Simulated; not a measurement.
## CoCl2: parallel and opposed starts

Wanted: the moments of CoCl2 and the energy of each order that was tried.

Calculated with an electronic-structure code; PBEsol with U = 2.1 eV on Co d; plane-wave spin-polarised DFT, collinear, default PAW files, self-consistent single point.

### 1. The structure

It takes space group P-3m1 (No. 164, trigonal). Conventional cell: a = 3.540 Å, b = 3.540 Å, c = 5.973 Å, α = 90.00°, β = 90.00°, γ = 120.00°. Nearest to Co lie 6 Cl at 2.44 Å. Nearest to Cl lie 3 Co at 2.44 Å. Farther neighbours and most contacts between anions are not listed.

Coordinates:

```cif
data_structure
_symmetry_space_group_name_H-M 'P-3m1'
_symmetry_Int_Tables_number 164
_cell_length_a 3.5400
_cell_length_b 3.5400
_cell_length_c 5.9725
_cell_angle_alpha 90.000
_cell_angle_beta 90.000
_cell_angle_gamma 120.000
_cell_volume 64.82
loop_
_atom_site_label
_atom_site_type_symbol
_atom_site_symmetry_multiplicity
_atom_site_Wyckoff_symbol
_atom_site_fract_x
_atom_site_fract_y
_atom_site_fract_z
_atom_site_occupancy
Co1 Co 1 a 0.00000 0.00000 0.00000 1
Cl1 Cl 2 d 0.66667 0.33333 0.77826 1
```

### 2. Start 1: ferro +

The first start has every moment pointing the same way.

input.yaml reads:

```yaml
crystal:
  lattice:
    - [3.5400119547, 0.0, 0.0]
    - [-1.7700059773, 3.0657402824, 0.0]
    - [0.0, 0.0, 5.97250627]
  atoms:
    - { symbol: Co, position: [0.0, 0.0, 0.0], spin: 3.0 }
    - { symbol: Cl, position: [0.66666667, 0.33333333, 0.77825512] }
    - { symbol: Cl, position: [0.33333333, 0.66666667, 0.22174488] }
magnetization:
  spin_polarized: true
kpoints:
  mp_grid: { grid: [10, 10, 6] }
hamiltonian:
  xc: pbesol
  hubbard: { sites: [{ species: Co, l: d, u_eff: 2.1 }] }
scf:
  occupations: { method: fermi_dirac, width: 0.02 }
checkpoint:
  write: ground.run
  compress: false
  write_wavefunctions: false
  write_every: 100000
output:
  write_density: true
  write_potential: true
  elf: true
  volumetric_format: npy
```

On the command line:

```
> dft run input.yaml --threads 2 --pin off --max-ram 5120MiB --backend cpu --events-out ev --progress --plain --runs-dir out
```

Numbers of over 12 decimals in the logs are rounded to 6 here.

Log:

```text
Co: projections on atomic orbitals take those of the free atom [Ne] 3s2 3p6 3d7 4s2, of charge +0.00 (hamiltonian.pseudopotentials.projection_atoms); the dataset's partial waves leave at most 1.4e-6 of an orbital's norm unspanned inside its sphere
Cl: projections on atomic orbitals take those of the free atom [Ne] 3s2 3p5, of charge +0.00 (hamiltonian.pseudopotentials.projection_atoms); the dataset's partial waves leave at most 2.1e-7 of an orbital's norm unspanned inside its sphere
Engine: dft, aarch64-unknown-linux-gnu
Pseudopotentials: kind: paw
Pseudopotential: Co, paw, valence charge 17, recommended cutoff 420 eV (normal), Co.paw
Pseudopotential: Cl, paw, valence charge 7, recommended cutoff 420 eV (normal), Cl.paw
Functional definition: PBEsol
  exchange = pbesol_x
  correlation = pbesol_c
Crystal: 3 atoms, lattice volume = 64.818 Å³
Basis set: ecut = 420 eV, 1285 PW (Γ)
Bands: 21, of which v1, the nominal top of the filled ones, is band 16 counted from 1 (15 counted from 0)
Symmetry: 12 space group operations
Space group: P-3m1 (ITA 164), of the structure as read, at distance tolerance 4.0e-5 Å
Magnetic group: BNS 164.85 (UNI 1315), of the structure as read, at distance tolerance 4.0e-5 Å
k-points: 72 of 600
Non-local potential: Co, projectors of the file, l = 0: 3, l = 1: 2, l = 2: 3, l = 3: 1
Non-local potential: Cl, projectors of the file, l = 0: 2, l = 1: 2, l = 2: 2
PAW form: soft (Blöchl's): semilocal exchange-correlation on the pseudo side does not see the compensation charge
PAW frozen core: Co, regenerated for the run's functional, and the local potential with it (the file was generated under x = pbe(κ = 0.804, μ = 0.219515), c = pbe(β = 0.066725))
PAW frozen core: Cl, regenerated for the run's functional, and the local potential with it (the file was generated under x = pbe(κ = 0.804, μ = 0.219515), c = pbe(β = 0.066725))
PAW one-centre angular grid: Co, 590 points (default); XC on 64 Gauss nodes
PAW one-centre angular grid: Cl, 110 points (default); XC on 64 Gauss nodes
Initial density: superposition of atomic densities (chi_scale 0.1, normalization cell, long waves kept (reshape's long-wave potential 0.26 eV rms))
Starting moments: Σ|m| = 3 μB on 1 of 3 sites
Initial wavefunctions: pseudopotential atomic-orbital guess
Functional: x = pbesol(κ = 0.804, μ = 0.123457), c = pbesol(β = 0.046)
SCF iter   1: F=—  HF=-7226.919138 eV  |F-HF|=—  |Δ(HF+E_count)|=         —  Δρ=3.52e-1 (↑6.77e-2 ↓3.52e-1)  dr2=1.12e2  dr2_m=1.31e1  M=0.774 μB ∫|m|=0.804 μB  β_m=0.30  ethr=3.10e-3  ⟨swp⟩=6.1  Hψ=14673  notcnv=0
preconditioner: auto → Kerker (q_TF=auto, 2.413 Å⁻¹)  [metal: Δε(μ)=0.001 eV  Ē_g=12.018 eV  σ=0.020 eV  W_gap=0.01  n_scr=22 (ndim 8)  ℏωp=22.1 eV  f_vac=0.127  D(μ)=5.19/eV (n_scr^D=66)]
spin=Collinear: Kerker preconditioning applied to the charge; magnetization (m = ρ↑ − ρ↓) channel mixes plain (no charge-response kernel on spin).
SCF iter   2: F=—  HF=-7216.308209 eV  |F-HF|=—  |Δ(HF+E_count)|=    1.06e1  Δρ=1.10e-1 (↑4.76e-2 ↓1.10e-1)  dr2=5.83e0  dr2_m=8.73e-1  M=3.000 μB ∫|m|=3.003 μB  β_m=1.00  ethr=3.10e-3  ⟨swp⟩=3.9  Hψ=9087  notcnv=0  defer=30
SCF iter   3: F=—  HF=-7214.911463 eV  |F-HF|=—  |Δ(HF+E_count)|=    1.40e0  Δρ=3.79e-2 (↑2.98e-2 ↓3.79e-2)  dr2=1.54e0  dr2_m=6.77e-2  M=3.000 μB ∫|m|=3.013 μB  β_m=0.30  ethr=3.10e-3  ⟨swp⟩=2.9  Hψ=7259  notcnv=0  defer=130
SCF iter   4: F=—  HF=-7215.158984 eV  |F-HF|=—  |Δ(HF+E_count)|=   2.48e-1  Δρ=2.31e-2 (↑1.42e-2 ↓2.31e-2)  dr2=1.08e0  dr2_m=4.72e-2  M=2.933 μB ∫|m|=2.947 μB  β_m=0.30  ethr=3.10e-3  ⟨swp⟩=2.3  Hψ=7027  notcnv=0  defer=127
Mixer restart at iter 4: flushing history
spin-set hold released at iteration 4 (site moments contracting): the magnetisation degrees of freedom join the quasi-Newton model from the next iteration; the mixer history was flushed
SCF iter   5: F=—  HF=-7215.258658 eV  |F-HF|=—  |Δ(HF+E_count)|=   9.97e-2  Δρ=1.94e-2 (↑6.15e-3 ↓1.94e-2)  dr2=3.08e-1  dr2_m=5.90e-2  M=3.000 μB ∫|m|=3.023 μB  β_m=0.39  ethr=3.10e-3  ⟨swp⟩=2.3  Hψ=4565  notcnv=0  defer=127
SCF iter   6: F=—  HF=-7215.478301 eV  |F-HF|=—  |Δ(HF+E_count)|=   2.20e-1  Δρ=1.37e-2 (↑4.33e-3 ↓1.37e-2)  dr2=1.91e-1  dr2_m=3.12e-2  M=3.000 μB ∫|m|=3.024 μB  β_m=0.40  ethr=9.94e-4  ⟨swp⟩=2.0  Hψ=4478  notcnv=0  defer=127
SCF iter   7: F=—  HF=-7215.613066 eV  |F-HF|=—  |Δ(HF+E_count)|=   1.35e-1  Δρ=5.10e-3 (↑2.79e-3 ↓5.10e-3)  dr2=7.09e-2  dr2_m=4.68e-3  M=3.000 μB ∫|m|=3.024 μB  β_m=0.79  ethr=6.15e-4  ⟨swp⟩=3.0  Hψ=5336  notcnv=0  defer=127
SCF iter   8: F=—  HF=-7215.631488 eV  |F-HF|=—  |Δ(HF+E_count)|=   1.84e-2  Δρ=3.43e-3 (↑1.56e-3 ↓3.43e-3)  dr2=2.58e-2  dr2_m=6.72e-4  M=3.000 μB ∫|m|=3.022 μB  β_m=0.89  ethr=2.29e-4  ⟨swp⟩=2.7  Hψ=6054  notcnv=0  defer=149
SCF iter   9: F=—  HF=-7215.630980 eV  |F-HF|=—  |Δ(HF+E_count)|=   5.08e-4  Δρ=2.36e-3 (↑6.75e-4 ↓2.36e-3)  dr2=7.39e-3  dr2_m=4.76e-4  M=3.000 μB ∫|m|=3.023 μB  β_m=0.90  ethr=8.32e-5  ⟨swp⟩=2.0  Hψ=3866  notcnv=0  defer=149
[...]
SCF iter  11: F=—  HF=-7215.631024 eV  |F-HF|=—  |Δ(HF+E_count)|=   1.68e-4  Δρ=3.92e-4 (↑1.04e-4 ↓3.92e-4)  dr2=4.94e-5  dr2_m=3.15e-5  M=3.000 μB ∫|m|=3.023 μB  β_m=0.91  ethr=4.99e-7  ⟨swp⟩=2.0  Hψ=4822  notcnv=0  defer=149
SCF iter  12: F=—  HF=-7215.631032 eV  |F-HF|=—  |Δ(HF+E_count)|=   7.56e-6  Δρ=1.29e-4 (↑2.25e-5 ↓1.29e-4)  dr2=7.08e-6  dr2_m=2.39e-6  M=3.000 μB ∫|m|=3.023 μB  β_m=0.96  ethr=1.59e-7  ⟨swp⟩=2.2  Hψ=3695  notcnv=0  defer=149
iter 13 met the thresholds in force, and the SCF goes on: an eigenvalue changes by 1.04 meV, over its tolerance of 0.50 meV (output.eigenvalues, Limitations)
SCF iter  13: F=-7215.631036 eV  HF=-7215.631036 eV  |F-HF|=1.32e-7  |Δ(HF+E_count)|=   3.94e-6  Δρ=7.90e-6 (↑7.90e-6 ↓7.21e-6)  dr2=9.91e-8  dr2_m=1.83e-9  M=3.000 μB ∫|m|=3.023 μB  β_m=0.98  ethr=3.23e-10  ⟨swp⟩=6.0  Hψ=15349  notcnv=0
SCF iter  14: F=-7215.631036 eV  HF=-7215.631036 eV  |F-HF|=1.66e-9  |Δ(HF+E_count)|=   1.55e-7  Δρ=5.30e-6 (↑3.55e-6 ↓5.30e-6)  dr2=3.97e-8  dr2_m=1.04e-9  M=3.000 μB ∫|m|=3.023 μB  ethr=3.20e-10  ⟨swp⟩=1.4  Hψ=9335  notcnv=0
SCF 1 converged in 14 iterations: F = -7215.631036 eV  dr2 = 3.97e-8
  greatest PAW one-centre occupation: 1.003 electrons in one spin orbital (limit 2), on the Co atom at site 0 (counted from 0), in its partial waves of l = 1
Symmetry: 4 space group operations
k-points: 172 of 600
Initial density: read from a saved state, or passed on in memory by an earlier SCF of this step, an earlier step, the calling program or the single point that the run made first
Starting moments: Σ|m| = 3 μB on 1 of 3 sites; this step starts from the density that it was given
Initial wavefunctions: those read from a saved state, or passed on in memory by an earlier step or the calling program
iter 1 solved again at ethr=1.29e-10 eV; its pass at ethr=3.23e-6 eV (dr2=3.99e-8 eV) is discarded
SCF iter   1: F=—  HF=-7215.631036 eV  |F-HF|=—  |Δ(HF+E_count)|=         —  Δρ=5.37e-6 (↑3.54e-6 ↓5.37e-6)  dr2=3.99e-8  dr2_m=1.07e-9  M=3.000 μB ∫|m|=3.023 μB  ethr=1.29e-10  ⟨swp⟩=1.0  Hψ=41483  notcnv=0
preconditioner: auto → Resta (q_TF=auto, 2.413 Å⁻¹)  ε∞=5.0  [insulator: Δε(μ)=1.694 eV  Ē_g=11.098 eV  σ=0.020 eV  W_gap=1.00  n_scr=22 (ndim 8)  ℏωp=22.1 eV  f_vac=0.152  D(μ)=0.00/eV (n_scr^D=0)  ε∞_Penn≈5.0]
spin=Collinear: Resta preconditioning applied to the charge; magnetization (m = ρ↑ − ρ↓) channel mixes plain (no charge-response kernel on spin).
SCF iter   2: F=—  HF=-7215.624843 eV  |F-HF|=—  |Δ(HF+E_count)|=   6.19e-3  Δρ=1.66e-3 (↑6.81e-4 ↓1.66e-3)  dr2=2.23e-3  dr2_m=1.86e-4  M=3.000 μB ∫|m|=3.023 μB  ethr=3.23e-6  ⟨swp⟩=1.0  Hψ=39594  notcnv=0
SCF iter   3: F=—  HF=-7215.630825 eV  |F-HF|=—  |Δ(HF+E_count)|=   5.98e-3  Δρ=2.38e-4 (↑7.74e-5 ↓2.38e-4)  dr2=2.91e-5  dr2_m=6.84e-6  M=3.000 μB ∫|m|=3.023 μB  ethr=3.23e-6  ⟨swp⟩=1.0  Hψ=19552  notcnv=0
SCF iter   4: F=—  HF=-7215.631036 eV  |F-HF|=—  |Δ(HF+E_count)|=   2.11e-4  Δρ=2.13e-5 (↑1.74e-5 ↓2.13e-5)  dr2=7.96e-7  dr2_m=1.43e-8  M=3.000 μB ∫|m|=3.023 μB  ethr=2.41e-7  ⟨swp⟩=1.0  Hψ=16224  notcnv=0
an SCF along what the orbitals of the run's state read of its open shells (or to have them read: on a GPU, or by another smearing), with 8 of the crystal's symmetry operations given up (172 k-points in place of 72), reached no lower state that the run goes on to. This is no proof of a minimum
SCF converged after 14 iterations
an eigenvalue changed by more than its tolerance at an iteration that met the thresholds in force, so the SCF went on 1 time: the last check found none over its tolerance
Magnetization: 3.0000 μB (17.0000 up, 14.0000 down)
Absolute magnetization: 3.0211 μB (∫|ρ↑−ρ↓|, with the PAW one-centre terms)
Spin contamination: 0.0049 ħ² per cell (⟨S²⟩ above its minimum at these occupations)
Per-site moments (μB) at R_I (Å): [(2.556871, 1.004604), (0.148677, 1.004604), (0.148677, 1.004604)]
Free energy (F): -7215.631036 eV
Harris-Foulkes:  -7215.631036 eV  (|F-HF|=1.66e-9)
Internal energy: -7215.631036 eV  (E = F + TS)
E sigma→0 (E₀):  -7215.631036 eV
Fermi energy:    5.076074 eV
--- Per-component energies (eV) ---
  E_band       = -508.156840
  E_kinetic    = 763.312246
  E_local      = -5578.928142  (includes V_loc(G=0)·N_el)
  E_nonlocal   = 524.376419
  E_hartree    = 2357.874211
  E_xc         = -364.628362
  E_vxc        = -440.513618  (∫ρ·V_xc dr)
  E_hubbard    = 0.417312  (on-site DFT+U / exact-exchange correction)
  E_vhub       = -6.922794  (the Hubbard potential's part of the band-sum identity)
  E_paw        = -2769.457451  (= ΣΔE_a)
  E_vpaw       = -485.244656  (= ΣTr[D̂ρ^β])
  E_aug_tail   = 0.000253  (compensation charges beyond the density's cutoff)
  E_ewald      = -2148.942806
  E_core_change = 0.345283  (= ΣΔE_core)
  E_smearing   = -0.000000  (= −TS)
  E_closure    = 0.000000  (closes the sum)
  Σ components = -7215.631036   (vs F -7215.631036, Δ=0.00e0)
--- Band table (eV; the first three rows and the last of 144) ---
  k-point 0 ↑: bands = [... 12 lower, 3.0060, 3.0060, 3.1370, 4.1999, 4.1999, 8.7791, 10.3245, 13.5646, ... 1 higher]
  k-point 1 ↑: bands = [... 12 lower, 2.9249, 2.9948, 2.9948, 4.2128, 4.2128, 9.0289, 10.3464, 13.5334, ... 1 higher]
  k-point 2 ↑: bands = [... 12 lower, 2.4582, 2.9731, 2.9731, 4.2381, 4.2381, 9.5743, 10.3723, 13.4742, ... 1 higher]
  k-point 71 ↓: bands = [... 12 lower, 3.8854, 3.9043, 5.9567, 6.7993, 6.9383, 11.4971, 12.5191, 12.8473, ... 1 higher]
Occupation matrices written to <dir>
```

The job ended after 50 s (2 threads of Arm Neoverse V1, shared host; peak memory 1.2 GiB; 97 s of CPU time).

Site moment by atom:

```
atom  site moment (μB)
 Co1              2.56
 Cl2              0.15
 Cl3              0.15
```

The run ends ferromagnetic, with moments up to 2.56 μB.

Spin density in the ac plane at fractional y = 0.000, with atoms of Co within 0.2 Å of it.

Values in units of 1e0 e/Å³, 23 rows by 14 columns, each cell a mean:
```
6.0 2.9 0.7 0.2 0.0 0.0 0.0 0.0 0.0 0.0 0.1 0.2 0.9 3.5
2.0 1.0 0.3 0.1 0.0 0.0 0.0 0.0 0.0 0.0 0.0 0.1 0.4 1.2
0.6 0.3 0.1 0.0 0.0 0.0 0.0 0.0 0.0 0.0 0.0 0.0 0.2 0.4
0.1 0.1 0.0 0.0 0.0 0.0 0.0 0.0 0.0 0.0 0.0 0.0 0.0 0.1
0.0 0.0 0.0 0.0 0.0 0.0 0.0 0.0 0.0 0.0 0.0 0.0 0.0 0.0
0.0 0.0 0.0 0.0 0.0 0.0 0.0 0.0 0.0 0.0 0.0 0.0 0.0 0.0
0.0 0.0 0.0 0.0 0.0 0.0 0.0 0.0 0.0 0.0 0.0 0.0 0.0 0.0
0.0 0.0 0.0 0.0 0.0 0.0 0.0 0.0 0.0 0.0 0.0 0.0 0.0 0.0
0.0 0.0 0.0 0.0 0.0 0.0 0.0 0.0 0.0 0.0 0.0 0.0 0.0 0.0
0.0 0.0 0.0 0.0 0.0 0.0 0.0 0.0 0.0 0.0 0.0 0.0 0.0 0.0
0.0 0.0 0.0 0.0 0.0 0.0 0.0 0.0 0.0 0.0 0.0 0.0 0.0 0.0
0.0 0.0 0.0 0.0 0.0 0.0 0.0 0.0 0.0 0.0 0.0 0.0 0.0 0.0
0.0 0.0 0.0 0.0 0.0 0.0 0.0 0.0 0.0 0.0 0.0 0.0 0.0 0.0
0.0 0.0 0.0 0.0 0.0 0.0 0.0 0.0 0.0 0.0 0.0 0.0 0.0 0.0
0.0 0.0 0.0 0.0 0.0 0.0 0.0 0.0 0.0 0.0 0.0 0.0 0.0 0.0
0.0 0.0 0.0 0.0 0.0 0.0 0.0 0.0 0.0 0.0 0.0 0.0 0.0 0.0
0.0 0.0 0.0 0.0 0.0 0.0 0.0 0.0 0.0 0.0 0.0 0.0 0.0 0.0
0.0 0.0 0.0 0.0 0.0 0.0 0.0 0.0 0.0 0.0 0.0 0.0 0.0 0.0
0.1 0.1 0.0 0.0 0.0 0.0 0.0 0.0 0.0 0.0 0.0 0.0 0.0 0.1
0.4 0.2 0.1 0.0 0.0 0.0 0.0 0.0 0.0 0.0 0.0 0.0 0.1 0.3
1.6 0.8 0.2 0.1 0.0 0.0 0.0 0.0 0.0 0.0 0.0 0.1 0.3 1.0
5.0 2.4 0.6 0.2 0.0 0.0 0.0 0.0 0.0 0.0 0.1 0.2 0.8 2.9
9.3 4.5 1.1 0.2 0.1 0.0 0.0 0.0 0.0 0.0 0.1 0.4 1.4 5.4
```
Columns run along a (3.5 Å), rows up along c (6.0 Å). Atoms in or near the plane, at fractional coordinates: Co at (0.00, 0.00).

Valence density in the ac plane at fractional y = 0.000, with atoms of Co within 0.2 Å of it. It is the smooth field of the valence electrons, not physical close to the nuclei.

Ten steps, logarithmic in the rise over the least value, from '0' (0 e/Å³) to '9' (49 e/Å³), each cell a mean:
```
87520000001358
65310000001235
32110001000112
00000111110000
00000111110000
00000111100000
00000001000000
00000000000000
00000000000000
00000000000000
00000000000000
00000000000000
00000000000000
00000000000000
00000000000000
00000000000000
00000011100000
00000111110000
00000111110000
21100011100111
54310000000134
87420000001257
98521000001369
```
Columns run along a (3.5 Å), rows up along c (6.0 Å). Atoms in or near the plane, at fractional coordinates: Co at (0.00, 0.00).

ELF in the ac plane at fractional y = 0.000, with atoms of Co within 0.2 Å of it. It is the smooth field of the valence electrons, not physical close to the nuclei.

Ten even steps from '0' (0.00) to '9' (0.97), each cell a mean:
```
98411111111258
65311233321135
21112456542112
00124677753110
00125777764210
00135777775210
00025677764200
00014566653100
00012345432000
00000111110000
00000000000000
00000000000000
00000011000000
00002344431000
00013566653100
00024677764100
00135777765210
00125777764210
00124677763110
11112466642111
54211234321134
97411111111258
99520000101269
```
Columns run along a (3.5 Å), rows up along c (6.0 Å). Atoms in or near the plane, at fractional coordinates: Co at (0.00, 0.00).

### 3. Start 2: antiferro q=(0,1/2,0) +−

Wavevectors q are in fractions of the reciprocal vectors of the first cell as typed.

Opposed moments come next; the k mesh has the same density, so that energies compare.

To compare like with like, the orbital state of the lowest run so far is carried over.

The cell is doubled to 6 atoms to hold this order.

input.yaml reads:

```yaml
crystal:
  lattice:
    - [3.5400119547, 0.0, 0.0]
    - [-3.5400119546, 6.1314805648, 0.0]
    - [0.0, 0.0, 5.97250627]
  atoms:
    - { symbol: Co, position: [0.0, 0.0, 0.0], spin: 3.0 }
    - { symbol: Co, position: [0.0, 0.5, 0.0], spin: -3.0 }
    - { symbol: Cl, position: [0.66666667, 0.166666665, 0.77825512] }
    - { symbol: Cl, position: [0.66666667, 0.666666665, 0.77825512] }
    - { symbol: Cl, position: [0.33333333, 0.333333335, 0.22174488] }
    - { symbol: Cl, position: [0.33333333, 0.833333335, 0.22174488] }
magnetization:
  spin_polarized: true
kpoints:
  mp_grid: { grid: [10, 5, 6] }
hamiltonian:
  xc: pbesol
  hubbard:
    occupation_matrices:
      a0_more:
        matrix:
          - [0.998, 0.0, 0.0, 0.0, 0.0]
          - [0.0, 0.9965, 0.0, 0.0, 0.0002]
          - [0.0, 0.0, 0.9965, 0.0002, 0.0]
          - [0.0, 0.0, 0.0002, 0.9961, 0.0]
          - [0.0, 0.0002, 0.0, 0.0, 0.9961]
      a0_less:
        matrix:
          - [0.0457, 0.0, 0.0, 0.0, 0.0]
          - [0.0, 0.6215, 0.0, 0.0, -0.3957]
          - [0.0, 0.0, 0.6215, -0.3957, 0.0]
          - [0.0, 0.0, -0.3957, 0.5578, 0.0]
          - [0.0, -0.3957, 0.0, 0.0, 0.5578]
    sites:
      - { site: 0, l: d, u_eff: 2.1, starting_ns: [{ spin: up, occupation_matrix: a0_more }, { spin: down, occupation_matrix: a0_less }] }
      - { site: 1, l: d, u_eff: 2.1, starting_ns: [{ spin: up, occupation_matrix: a0_less }, { spin: down, occupation_matrix: a0_more }] }
scf:
  occupations: { method: fermi_dirac, width: 0.02 }
  lower_state_search: "off"
checkpoint:
  write: ground.run
  compress: false
  write_wavefunctions: false
  write_every: 100000
```

Log:

```text
[...]
Crystal: 6 atoms, lattice volume = 129.636 Å³
Basis set: ecut = 420 eV, 2553 PW (Γ)
Bands: 41, of which v1, the nominal top of the filled ones, is band 31 counted from 1 (30 counted from 0)
Symmetry: 4 space group operations
[...]
k-points: 96 of 300
[...]
Starting moments: Σ|m| = 6 μB on 2 of 6 sites
Starting magnetic order: antiferromagnet; a translation exchanges its spin sublattices: spin-degenerate at every k-point
[...]
SCF iter   1: F=—  HF=-14453.091373 eV  |F-HF|=—  |Δ(HF+E_count)|=         —  Δρ=2.51e-1 (↑2.51e-1 ↓2.51e-1)  dr2=2.20e2  dr2_m=2.55e1  M=0.000 μB ∫|m|=1.198 μB  β_m=0.30  ethr=3.10e-3  ⟨swp⟩=7.7  Hψ=16285  notcnv=0  defer=5
[...]
SCF iter  16: F=-14431.250709 eV  HF=-14431.250709 eV  |F-HF|=1.09e-9  |Δ(HF+E_count)|=   4.52e-8  Δρ=7.34e-7 (↑7.34e-7 ↓7.34e-7)  dr2=2.30e-9  dr2_m=9.40e-11  M=0.000 μB ∫|m|=5.689 μB  ethr=8.08e-11  ⟨swp⟩=1.0  Hψ=10911  notcnv=0
SCF 1 converged in 16 iterations: F = -14431.250709 eV  dr2 = 2.30e-9
[...]
SCF converged after 16 iterations
Magnetization: 0.0000 μB (31.0000 up, 31.0000 down)
Absolute magnetization: 5.6843 μB (∫|ρ↑−ρ↓|, with the PAW one-centre terms)
[...]
Per-site moments (μB) at R_I (Å): [(2.550552, 1.004604), (-2.550552, 1.004604), (0.046790, 1.004604), (-0.046790, 1.004604), (-0.046790, 1.004604), (0.046790, 1.004604)]
Free energy (F): -14431.250709 eV
[...]
Internal energy: -14431.250709 eV  (E = F + TS)
E sigma→0 (E₀):  -14431.250709 eV
Fermi energy:    5.175090 eV
[...]
--- Specified on-site occupations, and those of the state reported ---
  electrons in the specified blocks: 14.7750 specified, 14.7749 found
  site 0 (l=d) ↓: largest change of an orbital's occupation 0.0109; electrons 2.4043 specified, 2.4064 found; spectral distance 0.0072
  site 1 (l=d) ↑: largest change of an orbital's occupation 0.0109; electrons 2.4043 specified, 2.4064 found; spectral distance 0.0072
[...]
Occupation matrices written to <dir>
```

It took 26 s on 2 threads; peak memory 0.94 GiB.

Site moment by atom:

```
atom  site moment (μB)
 Co1              2.55
 Co2             -2.55
 Cl3              0.05
 Cl4             -0.05
 Cl5             -0.05
 Cl6              0.05
```

The run ends antiferromagnetic, with moments up to 2.55 μB, 1.89 meV an atom above the first run in free energy.

(Part 1 of 2 ends here.)

[Logs and program files are shortened in this print: banners, set-up blocks, solver, clock and traceback lines can be left out without a mark of their own.]

[Logs are printed without paths, hosts, clocks, repeated set-up lines and the standing remarks that a program may print on its own settings, such as how far it seeks lower states.]

[Hosts, paths, dates, database ids (printed as entryN), source tags and the programs' standing remarks are cut or masked in the printed files.]

[Where a cell is said to come from a database of computed structures, the database is the Materials Project.]
